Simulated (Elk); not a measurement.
# Fe3RhN: magneto-optical Kerr spectrum, part 2 of 2

Aim: the polar Kerr rotation of Fe3RhN from the optical conductivity tensor.

Elk 11.2.3 (patched build); PBE; all-electron APW+lo, Dirac cores, scalar-relativistic bands with second-variational spin-orbit coupling.

So far. Step 2 (Ground state with spin–orbit coupling): After 25 cycles the largest moment stands at 2.54 μB.

### 5. Optics with a broadening of 0.30 eV

The broadening stands for the lifetime of the excited states; it lowers and widens the peaks.

The input, elk.in:

```
tasks
  121
  122

xctype
  20

rgkmax
  7.0

nempty
  14

swidth
  0.011

reducebf
  0.5

epsengy
  1e-05

maxscl
  100

lmaxi
  3

spinpol
  .true.

spinorb
  .true.

cmagz
  .true.

intraband
  .false.

sppath
  './'

avec
  5.72221835436 -1.53326378696 4.18895456739
  -1.53326378696 5.72221835436 4.18895456739
  -4.18895456739 -4.18895456739 4.18895456739

atoms
  3
  'Fe.in'
  3
  0.0000000000 0.5000000000 0.5000000000   0.000000 0.000000 -0.000140
  0.5000000000 0.5000000000 0.0000000000   0.000000 0.000000 -0.000140
  0.5000000000 0.0000000000 0.5000000000   0.000000 0.000000 -0.000140
  'Rh.in'
  1
  0.0000000000 0.0000000000 0.0000000000   0.000000 0.000000 0.000000
  'N.in'
  1
  0.5000000000 0.5000000000 0.5000000000   0.000000 0.000000 0.000000

ngridk
  10 10 10

wplot
  240 100 0
  0.00000 0.30000

optcomp
  1 1
  1 2
  3 3
```

On the command line:

```bash
> OMP_NUM_THREADS=4 elk
```

Numbers of over 12 decimals in the logs are rounded to 6 here.

The program printed:

```text
┌─────────────────────────────────┐
│ Elk code version 11.2.3 started │
└─────────────────────────────────┘

Info(readinput): the functional depends on the density's gradient
 muffin-tin radial points multiplied by    2.00000
 (not where nrmtscf is given)

┌────────────────────┐
│ Current task : 121 │
└────────────────────┘

Info(checkmt): changed muffin-tin radius of species 1 (Fe) from   2.4000 to   2.0444
Info(checkmt): changed muffin-tin radius of species 3 (N) from   1.8000 to   1.5333

Info(dielectric):
 dielectric tensor written to EPSILON_ij.OUT
 optical conductivity written to SIGMA_ij.OUT
 for components
  i = 1, j = 1
  i = 1, j = 2
  i = 3, j = 3

┌────────────────────┐
│ Current task : 122 │
└────────────────────┘

Warning(chksvso): spin-orbit splittings by the second variation are low [figures from our tests cut]: local-orbitals by j (lorbdm 7 and 8, zora) mend levels alone

Info(dielectric):
 dielectric tensor written to EPSILON_ij.OUT
 optical conductivity written to SIGMA_ij.OUT
 for components
  i = 1, j = 1
  i = 1, j = 2

Info(moke):
 complex Kerr angle in degrees written to KERR.OUT

┌──────────────────┐
│ Elk code stopped │
└──────────────────┘
```

The job ended after 3.1 min (4 threads of Arm Neoverse N1, shared host; peak memory 0.06 GiB).

Intraband term left out, so in a metal the low energies lack the Drude part. Table of polar Kerr angle by photon energy; values in degrees:

```tsv
photon energy (eV)	rotation	ellipticity
0.0	0	0
0.2	0.281	-0.137
0.4	0.375	-0.0644
0.6	0.360	0.00317
0.8	0.335	-0.00547
1.0	0.381	-0.0209
1.2	0.435	0.0474
1.4	0.385	0.136
1.6	0.322	0.135
1.8	0.290	0.112
2.0	0.308	0.0796
2.2	0.341	0.116
2.4	0.306	0.174
2.6	0.230	0.166
2.8	0.200	0.109
3.0	0.222	0.0509
3.2	0.273	0.0409
3.4	0.304	0.0565
3.6	0.331	0.0742
3.8	0.343	0.121
4.0	0.315	0.152
4.2	0.291	0.126
4.4	0.359	0.114
4.6	0.377	0.220
4.8	0.326	0.245
5.0	0.304	0.303
5.2	0.223	0.316
5.4	0.166	0.307
5.6	0.0982	0.260
5.8	0.0993	0.177
6.0	0.134	0.147
6.2	0.170	0.133
6.4	0.212	0.164
6.6	0.176	0.219
6.8	0.117	0.182
7.0	0.130	0.130
7.2	0.170	0.103
7.4	0.217	0.108
7.6	0.268	0.151
7.8	0.245	0.224
8.0	0.209	0.225
```

### 6. An attempt with other settings

An input with a fault is tried, to see how the program answers.

The input, elk.in:

```
tasks
  0

xctype
  20

rgkmax
  7.0

nempty
  14

swidth
  0.05

reducebf
  0.5

epsengy
  1e-05

maxscl
  100

lmaxi
  3

spinpol
  .true.

spinorb
  .true.

cmagz
  .true.

sppath
  './'

avec
  5.72221835436 -1.53326378696 4.18895456739
  -1.53326378696 5.72221835436 4.18895456739
  -4.18895456739 -4.18895456739 4.18895456739

atoms
  3
  'Fe.in'
  3
  0.0000000000 0.5000000000 0.5000000000   0.000000 0.000000 -0.140000
  0.5000000000 0.5000000000 0.0000000000   0.000000 0.000000 -0.140000
  0.5000000000 0.0000000000 0.5000000000   0.000000 0.000000 -0.140000
  'Rh.in'
  1
  0.0000000000 0.0000000000 0.0000000000   0.000000 0.000000 0.000000
  'N.in'
  1
  0.5000000000 0.5000000000 0.5000000000   0.000000 0.000000 0.000000

ngridk
  6 6 6
```

On the command line:

```bash
> OMP_NUM_THREADS=4 elk
```

The program printed:

```text
┌─────────────────────────┐
│ Elk code version 11.2.3 │
└─────────────────────────┘

All units are atomic (Hartree, Bohr, etc.)

┌─────────────────────────────────────────────────┐
│ Ground-state run starting from atomic densities │
└─────────────────────────────────────────────────┘

Lattice vectors :
   5.722218354      -1.533263787       4.188954567
  -1.533263787       5.722218354       4.188954567
  -4.188954567      -4.188954567       4.188954567

Species : 1 (Fe)
 muffin-tin radius :    2.044423469
 atomic positions (lattice), magnetic fields (Cartesian) :
  1 :   0.00000000  0.50000000  0.50000000    0.00000000  0.00000000 -0.14000000
  2 :   0.50000000  0.50000000  0.00000000    0.00000000  0.00000000 -0.14000000
  3 :   0.50000000  0.00000000  0.50000000    0.00000000  0.00000000 -0.14000000

Species : 2 (Rh)
 muffin-tin radius :    2.600000000
 atomic positions (lattice), magnetic fields (Cartesian) :
  1 :   0.00000000  0.00000000  0.00000000    0.00000000  0.00000000  0.00000000

Species : 3 (N)
 muffin-tin radius :    1.533317602
 atomic positions (lattice), magnetic fields (Cartesian) :
  1 :   0.50000000  0.50000000  0.50000000    0.00000000  0.00000000  0.00000000

Total number of atoms per unit cell :    5
Total muffin-tin volume :    196.1022178
 ratio of muffin-tin to unit cell volume :   0.5134328748

Spin treatment :
 spin-polarised
 spin-orbit coupling
 global magnetic field (Cartesian) :    0.000000000       0.000000000       0.000000000
 collinear magnetisation in z-direction

Number of Bravais lattice symmetries :   48
Number of crystal symmetries         :    6
Crystal has inversion symmetry
Real symmetric eigensolver will be used

k-point grid :      6     6     6
k-point offset :    0.000000000       0.000000000       0.000000000
k-point set is reduced with full crystal symmetry group
Total number of k-points :       40

Muffin-tin radius times maximum |G+k| :    7.000000000
 using average radius
Maximum |G+k| for APW functions       :    3.409117028
Maximum (1/2)|G+k|²                   :    5.811039455
Maximum |G| for potential and density :    12.00000000
Constant for pseudocharge density :    8
 order of it for each species :   15  15  15
 order of it for pair densities of each species (exact exchange by exxq0 0: 15) :    9  15   4
Radial integration step length :    1

G-vector grid sizes :     28    28    28
Number of G-vectors :    11075

Maximum angular momentum used for
 APW functions            :    8
 outer part of muffin-tin :    6

Number of empty states         :     70
Total number of valence states :    212
Total number of core states    :     60

Third-order local-orbitals added for an l without core states : T
Total number of local-orbitals :     95

Exchange-correlation functional :     20     0     0
 Perdew-Burke-Ernzerhof, Phys. Rev. Lett. 77, 3865 (1996)
 gradient requirement :    1
 generalised gradient approximation (GGA)

Smearing type :    3
 Fermi-Dirac
Smearing width :   0.5000000000E-01
Effective electronic temperature (K) :    15788.75124

Mixing type :    3
 Broyden mixing, J. Phys. A: Math. Gen. 17, L317 (1984)

Kohn-Sham potential initialised from atomic data

┌──────────────────────────────┐
│ Self-consistent loop started │
└──────────────────────────────┘

[... earlier loops left out ...]

┌─────────────────┐
│ Loop number : 7 │
└─────────────────┘

[key lines of the parts left out:]
total energy                :     -8660.4501449475
```

It took 5 min on 4 threads; peak memory 0.77 GiB.

The run was cut off at its time limit.

The fault put into the input: a smearing of electronvolts.

So wide a smearing fills both spins alike, as a very high temperature would; a tenth of an eV or less is usual.

### 7. The strongest peak

The largest local extreme of the rotation above 1.5 eV, for majority spin along +z:

```tsv
broadening (eV)	energy (eV)	rotation (°)	ellipticity (°)	rotation at 1.96 eV (°)
0.20	4.52	0.486	0.187	0.279
0.30	4.52	0.392	0.178	0.299
```

### 8. Outcome

| Property | Result |
| --- | --- |
| net spin moment | 8.56 μB a cell |
| strongest peak above 1.5 eV | 0.49° at 4.5 eV |
| rotation at 1.96 eV | 0.28° |

In words: Above 1.5 eV the rotation peaks at 4.52 eV, with 0.49° for majority spin along +z at a broadening of 0.20 eV. The run's majority spin points along +z; the magnetisation points the other way, and the angle changes sign with it. The intraband (Drude) term is left out, which matters in a metal: most under about 1.5 eV, and higher wherever the diagonal response is small. Between 0.3 and 1.5 eV the same spectrum reaches a larger 0.51° at 1.2 eV, where it is less sure. These are independent-particle spectra on a 10×10×10 mesh, not shown converged. With a GGA and lmaxo under 10 this build's totals carry angular errors that reach some ten meV an atom in oxides, so smaller differences are in doubt.

[Logs and program files are shortened in this print: banners, set-up blocks, solver, clock and traceback lines can be left out without a mark of their own.]

[Logs are printed without paths, hosts, clocks, repeated set-up lines and the standing remarks that a program may print on its own settings, such as how far it seeks lower states.]

[Hosts, paths, dates, database ids (printed as entryN), source tags and the programs' standing remarks are cut or masked in the printed files.]

[Where a cell is said to come from a database of computed structures, the database is the Materials Project.]
